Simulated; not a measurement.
Entries from a set of simulations; values are calculated unless marked as measured.

**Relaxing a frame of liquid aqueous KCl from 298 K (187 atoms)**

The cell holds 187 atoms: 59 O, 118 H, 5 K and 5 Cl. Its edges and angles: a = 12.251 Å, b = 12.218 Å, c = 12.842 Å, α = 92.4°, β = 93.4°, γ = 89.3°. 59 H2O, 5 K+, 5 Cl- placed at random, at 1.17 g/cm^3; overlaps pushed apart, then 10 ps at 398 K with Joung-Cheatham ions (J. Phys. Chem. B 112, 9020 (2008)); SPC/E water (Berendsen, Grigera and Straatsma, J. Phys. Chem. 91, 6269 (1987)). Snapshot after 20 ps at 298 K and fixed volume. The density is a measured one.; then relaxed.

| Quantity | Value |
| --- | --- |
| method | Kohn-Sham DFT, PBEsol, PAW (set soft_2), plane waves |
| program | unnamed code |
| settings of one run | cutoff 420 eV, 1×1×1 k-mesh, Gaussian occupations, smearing width 0.025 eV, threads 4, repeats 1×1×1 |
| cost | 3 runs, 8.6 min in all on 4 threads of Intel Xeon 6975P-C (Granite Rapids), shared host (the runs of this entry) |
| notes | One k-point samples the zone, so gaps and level spacings can miss the band edges. The program’s warnings: xc potential rough in thin density. Between filled and empty levels lie 4.69 eV (at Γ alone); a semilocal functional tends to put such gaps too low. In a disordered cell it changes from sample to sample and from frame to frame. Only the Γ point is sampled, in a cell whose shortest periodic width is 13 Å. |
| energy change in the relaxation | -62.05 meV/atom |
| r.m.s. displacement | 0.695 Å |
| largest displacement | 2.034 Å |
| free energy per atom | -256.0214 eV/atom |
| pressure | -0.01489 GPa |
| r.m.s. force component | 0.00515 eV/Å |
| spacing of highest filled and lowest empty level | 4.686 eV |
| wall time of the 3 DFT runs | 8.6 min |

Relaxation lowers the energy by 62.0 meV/atom and moves atoms by 0.69 Å r.m.s.; the r.m.s. force component goes from 0.49 to 0.0052 eV/Å, the pressure goes from -1.9 to -0.015 GPa, and the gap from 3.69 to 4.69 eV. Displacements are taken in the final cell, so they leave out its strain. The cell shrank by 5.9 % in volume.

[Hosts, paths, dates, database ids (printed as entryN), source tags and the programs' standing remarks are cut or masked in the printed files.]
